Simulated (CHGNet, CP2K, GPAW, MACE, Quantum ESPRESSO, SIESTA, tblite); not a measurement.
## SIESTA runs on generalised stacking fault on (110) of BePd (80 atoms)

How near does SIESTA come to plane waves for generalised stacking fault on (110) of BePd (80 atoms)?

Program: SIESTA 5.4.2. Level of theory: the method is named at each step. Results are calculated unless marked as measured.

In doubt: a PseudoDojo file used here is known to give poor structures and forces (step 2), which bears on pressures, cells, forces and phonons.

## (1) The starting structure

The cell holds 80 atoms: 40 Be and 40 Pd. Its edges and angles: a = 5.626 Å, b = 7.956 Å, c = 19.903 Å, α = 90.0°, β = 88.0°, γ = 90.0°. It derives from BePd (CsCl-type). CsCl-type BePd (a = 2.813 Å), cell with z along [110], 2 x 2 x 5 periods; the third cell vector is tilted by 0.250 of [001] and lengthened by 0 Å, so the cell holds one fault; displaced by a Gaussian of 0.01 Å. Then every atom was moved at random, 0.02 Å r.m.s. a Cartesian component. The structure's axis is c.

The yardstick, on the same geometry:

| Quantity | Value |
| --- | --- |
| method | Kohn-Sham DFT, PBE, SSSP efficiency 1.3.0 pseudopotentials, plane waves (Quantum ESPRESSO 7.5); sssp-pbe-1.3.0-efficiency, cutoffs 55/440 Ry, Γ point |
| r.m.s. force component | 0.3261 eV/Å |
| longest force | 1.756 eV/Å |
| pressure | 7.071 GPa |
| time | 2.8 min on 4 MPI ranks of Arm Neoverse V1, shared host |
| CPU time | 11 min |

## (2) PBE, DZ, shift 0.01 Ry, mesh 300 Ry

Method: Kohn-Sham DFT, PBE, PseudoDojo 0.4.1 norm-conserving pseudopotentials (converted to PSML), numerical atomic orbitals (DZ), diagonalisation.

The .psml files are PseudoDojo norm-conserving potentials that we converted to this format, checked against plane waves on the same files for H, C, O, Si, Ge and Ca alone.

Input file input.fdf:

```
SystemLabel cell
NumberOfAtoms 80
NumberOfSpecies 2
%block ChemicalSpeciesLabel
  1 4 Be
  2 46 Pd
%endblock ChemicalSpeciesLabel
LatticeConstant 1.0 Ang
%block LatticeVectors
  5.62600 0.00000 0.00000
  0.00000 7.95637 0.00000
  0.70325 0.00000 19.89091
%endblock LatticeVectors
PAO.BasisSize DZ
PAO.EnergyShift 0.01 Ry
XC.Functional GGA
XC.Authors PBE
MeshCutoff 300 Ry
%block kgrid_Monkhorst_Pack
  1 0 0 0.0
  0 1 0 0.0
  0 0 1 0.0
%endblock kgrid_Monkhorst_Pack
SolutionMethod diagon
OccupationFunction FD
ElectronicTemperature 580 K
SCF.Mixer.Method Pulay
SCF.Mixer.Weight 0.05
SCF.Mixer.History 8
SCF.Mix Hamiltonian
MaxSCFIterations 300
SCF.DM.Tolerance 1e-04
SCF.H.Tolerance 1.0e-3 eV
WriteForces T
Write.HirshfeldPop T
Write.VoronoiPop T
Write.DM F
Write.H F
XML.Write F
AtomicCoordinatesFormat Fractional
%block AtomicCoordinatesAndAtomicSpecies
  0.87783 0.00250 0.99954 1
  0.23768 0.99781 0.10060 2
  0.36842 0.00096 0.00178 1
  0.73815 0.99774 0.09866 2
  0.87388 0.50472 0.99966 1
  0.23008 0.50062 0.09757 2
  0.36903 0.50276 0.99978 1
  0.74220 0.50614 0.10120 2
  0.98366 0.24899 0.09885 1
  0.22386 0.24793 0.19886 2
  0.48495 0.24730 0.10228 1
  0.72136 0.25298 0.19935 2
  0.97500 0.99713 0.19887 1
  0.21657 0.00197 0.30029 2
  0.47567 0.00089 0.19819 1
  0.71007 0.00072 0.29968 2
  0.99106 0.74761 0.10145 1
  0.22759 0.74769 0.19871 2
  0.48720 0.75136 0.09844 1
  0.72564 0.75207 0.20046 2
  0.97370 0.50127 0.19933 1
  0.20910 0.50094 0.29946 2
  0.47522 0.49786 0.20023 1
  0.70738 0.49640 0.30039 2
  0.96657 0.25023 0.29797 1
  0.19898 0.25215 0.40076 2
  0.46236 0.25042 0.30110 1
  0.70163 0.25206 0.40095 2
  0.96005 0.00273 0.39996 1
  0.18940 0.00228 0.50038 2
  0.44925 0.99859 0.39965 1
  0.69056 0.00016 0.49827 2
  0.96024 0.74623 0.29946 1
  0.20805 0.74897 0.39813 2
  0.46356 0.74795 0.30043 1
  0.70298 0.74791 0.39893 2
  0.94605 0.50273 0.40078 1
  0.18526 0.50203 0.49990 2
  0.45624 0.49980 0.40032 1
  0.68409 0.50385 0.49908 2
  0.93816 0.24923 0.49794 1
  0.17314 0.25124 0.59855 2
  0.43477 0.25058 0.49975 1
  0.67385 0.24999 0.60207 2
  0.92712 0.00036 0.59680 1
  0.15399 0.00152 0.70033 2
  0.42433 0.99984 0.60080 1
  0.66388 0.99945 0.69943 2
  0.93784 0.75211 0.50052 1
  0.17170 0.74939 0.59823 2
  0.44270 0.74592 0.50034 1
  0.66667 0.75399 0.59825 2
  0.92553 0.50330 0.59957 1
  0.16825 0.49754 0.69980 2
  0.41961 0.49601 0.59877 1
  0.66123 0.50437 0.69805 2
[... 20 atom lines left out ...]
  0.88637 0.74911 0.89776 1
  0.11403 0.75055 0.00001 2
  0.38927 0.75436 0.90023 1
  0.62500 0.74864 0.99622 2
%endblock AtomicCoordinatesAndAtomicSpecies
```

The run is started by

```
$ OMP_NUM_THREADS=1 mpirun -np 2 siesta < input.fdf > output.txt
```

The log of the run:

```text
Version         : 5.4.2
reinit: System Name:
reinit: System Label: cell
initatom: Reading input for the pseudopotentials and atomic orbitals ----------
Species number:   1 Atomic number:    4 Label: Be
Species number:   2 Atomic number:   46 Label: Pd
Ground state valence configuration (from tables):   2s02  2p00  3d00  4f00
Ground state valence configuration (from tables):   5s01  5p00  4d09  4f00
---- Processing specs for species: Be
GGA--PBE XC_GGA_X_PBE--XC_GGA_C_PBE pb
Semicore shell(s) with  2 electrons included in the valence for Be
---- Processing specs for species: Pd
GGA--PBE XC_GGA_X_PBE--XC_GGA_C_PBE pb
Semicore shell(s) with  8 electrons included in the valence for Pd
Semicore shell(s): 1s
Semicore shell(s): 4s 4p
Pd pseudopotential only contains V_ls up to l=2 -- lmxkb reset.
Using PAO.SplitTailNorm
%block ChemicalSpeciesLabel
    1    4 Be                      # Species index, atomic number, species label
    2   46 Pd                      # Species index, atomic number, species label
%endblock ChemicalSpeciesLabel
%block PAO.Basis                 # Define Basis set
Be                    2                    # Species label, number of l-shells
 n=1   0   1                         # n, l, Nzeta
   1.877
   1.000
 n=2   0   2                         # n, l, Nzeta
   7.595      5.618
   1.000      1.000
Pd                    4                    # Species label, number of l-shells
 n=4   0   1                         # n, l, Nzeta
   2.568
   1.000
 n=5   0   2                         # n, l, Nzeta
   7.504      5.540
   1.000      1.000
 n=4   1   1                         # n, l, Nzeta
   2.914
   1.000
 n=4   2   2                         # n, l, Nzeta
   4.908      3.224
   1.000      1.000
%endblock PAO.Basis
coor:   Atomic-coordinates input format  =     Fractional
siesta: System type = bulk
initatomlists: Number of atoms, orbitals, and projectors:     80   760  1040
siesta: ******************** Simulation parameters ****************************
Total number of electrons:   880.000000
Total ionic charge:   880.000000
 Kpoints in:            1 . Kpoints trimmed:            1
siesta: k-grid: Number of k-points = 1
siesta: k-points from Monkhorst-Pack grid
siesta: k-cutoff (effective) =     2.813 Ang
siesta: k-point supercell and displacements
siesta: k-grid:     1     0     0      0.000
siesta: k-grid:     0     1     0      0.000
siesta: k-grid:     0     0     1      0.000
                     ====================================
                        Single-point calculation
                     ====================================
outcell: Unit cell vectors (Ang):
        5.626000    0.000000    0.000000
        0.000000    7.956370    0.000000
        0.703250    0.000000   19.890910
outcell: Cell vector modules (Ang)   :    5.626000    7.956370   19.903338
outcell: Cell angles (23,13,12) (deg):     90.0000     87.9751     90.0000
outcell: Cell volume (Ang**3)        :    890.3676
Gamma-point calculation with interaction between periodic images
Gamma-point calculation with interaction between periodic images
Some features might not work optimally:
Some features might not work optimally:
e.g. DM initialization from atomic data
e.g. DM initialization from atomic data
new_DM -- step:     1
Initializing Density Matrix...
Attempting to read DM from file... Failed...
DM filled with atomic data:
InitMesh: MESH = 60 x 90 x 216 = 1166400
InitMesh: Mesh cutoff (required, used) =   300.000   314.737 Ry
stepf: Fermi-Dirac step function
        iscf     Eharris(eV)        E_KS(eV)     FreeEng(eV)     dDmax    Ef(eV) dHmax(eV)
   scf:    1  -161194.453168  -162431.679979  -162432.179482 17.094395 -5.201692  4.520501
   scf:    2  -162435.846996  -162433.926461  -162434.420437  0.619768 -5.272205  2.890224
   scf:    3  -162435.245668  -162435.142563  -162435.623505  0.759107 -5.346134  4.348555
   scf:    4  -162439.814625  -162438.082861  -162438.531726  1.009843 -5.468071  1.721276
   scf:    5  -162440.657488  -162439.786691  -162440.181944  1.044534 -5.660925  1.055494
   scf:    6  -162439.891501  -162439.878105  -162440.269391  0.194860 -5.680649  0.471711
[...]
scf:   25  -162439.893059  -162439.893008  -162440.302550  0.000242 -5.699381  0.000632
   scf:   26  -162439.893061  -162439.893035  -162440.302550  0.000131 -5.699380  0.000547
   scf:   27  -162439.893063  -162439.893049  -162440.302550  0.000092 -5.699382  0.000406
SCF Convergence by DM+H criterion
max |DM_out - DM_in|         :     0.0000920639
max |H_out - H_in|      (eV) :     0.0004061691
SCF cycle converged after 27 iterations
Using DM_out to compute the final energy and forces
siesta: E_KS(eV) =          -162439.8930
siesta: E_KS - E_eggbox =   -162439.8930
siesta: Atomic forces (eV/Ang):
     1    0.975844   -0.259485   -1.713632
     2   -0.462179    0.067359    1.637128
     3    1.171582   -0.195250   -1.923864
     4   -0.334847   -0.134772    1.284412
     5    0.728110   -0.326677   -1.024096
     6    0.309452   -0.237767    1.429810
[...]
78    0.709664    0.531709   -0.986450
    79   -0.307198   -0.267315   -0.373824
    80    0.136465    0.046603   -0.792992
----------------------------------------
   Tot    0.096620    0.033996   -0.007687
----------------------------------------
   Max    1.923864
   Res    0.467318    sqrt( Sum f_i^2 / 3N )
----------------------------------------
   Max    1.923864    constrained
Stress tensor Voigt[x,y,z,yz,xz,xy] (kbar):     -432.18      -35.15      -62.48        0.29       29.78       -1.48
(Free)E + p*V (eV/cell)  -162342.1605
Target enthalpy (eV/cell)  -162440.3025
siesta: Program's energy decomposition (eV):
siesta: Ebs     =    -34921.776211
siesta: Eions   =    212492.055782
siesta: Ena     =     24495.319555
siesta: Ekin    =     59215.897561
siesta: Enl     =     -8244.113767
siesta: DEna    =       374.755277
siesta: DUscf   =         2.959580
siesta: Ex      =    -24309.237554
siesta: Ec      =     -1483.417919
siesta: Exc     =    -25792.655473
siesta: Eharris =   -162439.893063
siesta: Etot    =   -162439.893049
siesta: FreeEng =   -162440.302550
siesta: Final energy (eV):
siesta:  Band Struct. =  -34921.776211
siesta:       Kinetic =   59215.897561
siesta:       Hartree =   35789.429491
siesta:         Exch. =  -24309.237554
siesta:         Corr. =   -1483.417919
siesta:   Exch.-corr. =  -25792.655473
siesta:  Ion-electron = -143091.435905
siesta:       Ion-ion =  -88561.128724
siesta:         Total = -162439.893049
siesta:         Fermi =      -5.699382
siesta: Stress tensor (static) (eV/Ang**3):
siesta:    -0.269742   -0.000922    0.018587
siesta:    -0.000922   -0.021938    0.000179
siesta:     0.018587    0.000179   -0.038999
siesta: Cell volume =        890.367607 Ang**3
siesta: Pressure (static):
siesta:                Solid            Molecule  Units
siesta:           0.00120052          0.00177029  Ry/Bohr**3
siesta:           0.11022648          0.16254076  eV/Ang**3
siesta:         176.60229576        260.41900695  kBar
    Orbital volume contribution        =          43.644095 eV
    (Free)E + p_basis*V_orbitals       =     -162396.658455 eV
    (Free)Eharris+ p_basis*V_orbitals  =     -162396.658469 eV
Hirshfeld Atomic Populations:
Atom #   charge [q] valence [e]  Species
     1    -0.022236    4.022236  Be
     2     0.020914   17.979086  Pd
     3    -0.019562    4.019562  Be
     4     0.020904   17.979096  Pd
     5    -0.019277    4.019277  Be
     6     0.021221   17.978779  Pd
     7    -0.019967    4.019967  Be
     8     0.024330   17.975670  Pd
     9    -0.017784    4.017784  Be
    10     0.018497   17.981503  Pd
    11    -0.018656    4.018656  Be
    12     0.017298   17.982702  Pd
[...]
--------------------
 Total    -0.000268
Voronoi Atomic Populations:
Atom #   charge [q] valence [e]  Species
[...]
75    -0.024608    4.024608  Be
    76     0.028029   17.971971  Pd
    77    -0.029700    4.029700  Be
    78     0.034956   17.965044  Pd
    79    -0.030603    4.030603  Be
    80     0.027527   17.972473  Pd
--------------------
 Total    -0.000269
```

Banners, paths, timers and routine set-up lines are dropped from the logs unmarked, and long logs keep their key lines alone; longer cuts are marked.

Compared with the plane-wave run:

- r.m.s. force component: 0.4673 eV/Å
- r.m.s. difference of force components: 277.6 meV/Å
- longest difference of force vectors: 1400 meV/Å
- force difference over r.m.s. force: 85.12 %
- slope of forces against the reference's: 1.165
- correlation of force components: 0.8127
- pressure: 17.66 GPa
- pressure difference: 10.59 GPa

This is a coarse setting, run to see what it loses.

Length of the force difference by element (eV/Å):

| element | atoms | mean | most |
| --- | --- | --- | --- |
| Be | 40 | 0.34 | 0.71 |
| Pd | 40 | 0.43 | 1.4 |

The surroundings of Be1, which has 13 bonded neighbours where the commonest count for Be is 14, nearest first, numbered as they follow in the input and with coordinates relative to it.

| atom | x | y | z | distance (Å) | bonds | Hirshfeld charge (e) | Fx | Fy | Fz (eV/Å) |
| --- | --- | --- | --- | --- | --- | --- | --- | --- | --- |
| Be1 | 0.00 | 0.00 | 0.00 | 0.00 | 13 | -0.02 | 0.98 | -0.26 | -1.71 |
| Pd4 | -0.72 | -0.04 | 1.97 | 2.10 | 13 | 0.02 | -0.33 | -0.13 | 1.28 |
| Pd74 | 1.37 | 1.96 | 0.01 | 2.39 | 13 | 0.02 | 0.47 | 0.22 | -1.54 |
| Pd78 | 1.33 | -2.00 | 0.01 | 2.41 | 13 | 0.03 | 0.71 | 0.53 | -0.99 |
| Pd76 | -1.43 | 1.96 | 0.00 | 2.43 | 13 | 0.02 | 0.03 | 0.47 | -0.83 |
| Pd64 | -1.45 | -0.04 | -1.97 | 2.45 | 14 | 0.02 | 0.44 | 0.16 | 0.28 |
| Pd62 | 1.41 | -0.01 | -2.01 | 2.45 | 14 | 0.02 | -0.06 | 0.53 | 0.09 |
| Pd80 | -1.42 | -2.02 | -0.07 | 2.47 | 13 | 0.02 | 0.14 | 0.05 | -0.79 |
| Be3 | 2.76 | -0.01 | 0.04 | 2.76 | 13 | -0.02 | 1.17 | -0.20 | -1.92 |
| Be73 | -0.02 | 2.00 | -1.98 | 2.81 | 14 | -0.02 | 0.32 | 0.00 | -0.28 |
| Be77 | -0.02 | -2.02 | -2.02 | 2.86 | 14 | -0.02 | -0.20 | 0.23 | 0.16 |
| Be9 | 0.67 | 1.96 | 1.98 | 2.86 | 13 | -0.02 | -0.98 | 0.06 | 1.73 |
| Be3 | -2.86 | -0.01 | 0.04 | 2.86 | 13 | -0.02 | 1.17 | -0.20 | -1.92 |
| Pd2 | 2.10 | -0.04 | 2.01 | 2.90 | 13 | 0.02 | -0.46 | 0.07 | 1.64 |
| Be17 | 0.71 | -2.03 | 2.03 | 2.95 | 13 | -0.02 | -1.03 | 0.22 | 1.02 |

Forces lie 85 % from the reference's.

Further runs of this program without a result: SIESTA PBE, DZP, shift 0.01 Ry, mesh 300 Ry (stopped at the start); SIESTA PBE, SZP, shift 0.01 Ry, mesh 300 Ry (stopped at the start).

## (3) Results

```yaml
force_difference_from_the_reference: SIESTA PBE, DZ, shift 0.01 Ry, mesh 300 Ry (coarse), 85 %
```

In words: Runs with settings chosen to be coarse differ by 85 % (SIESTA PBE, DZ, shift 0.01 Ry, mesh 300 Ry), their programs' other errors included. SIESTA PBE, DZ, shift 0.01 Ry, mesh 300 Ry, at 85 %, too far off to be of use, misses by +10.6 GPa in pressure, at the same functional. The reference's pressure holds the uncorrected Pulay stress of its 55 Ry basis, so small pressure differences, and their order, may be the reference's own error. A potential file of the SIESTA runs is in doubt, which bears on their forces and pressure. The cell is under 6 Å thick along one periodic direction, so every atom has periodic images of itself close by, which move with it and show among its neighbours and in g(r). The reference's stress is far from hydrostatic: its diagonal is 15.5, 0.6, 5.1 GPa, compression counted positive. The host structure and its lattice constant were typed by rule, without a check against the phase diagram. The reference's pressure of 7.1 GPa says that the cell would expand at this level of theory. The electronic-structure runs sample only Γ, in a cell whose shortest periodic width is 6 Å, which is coarse for a cell with partly filled levels.

[Also dropped from logs without a mark: logging warnings of Python, and SIESTA's first energy breakdown and zero terms.]

[Logs are printed without paths, hosts, clocks, repeated set-up lines and the standing remarks that a program may print on its own settings, such as how far it seeks lower states.]

[Hosts, paths, dates, database ids (printed as entryN), source tags and the programs' standing remarks are cut or masked in the printed files.]
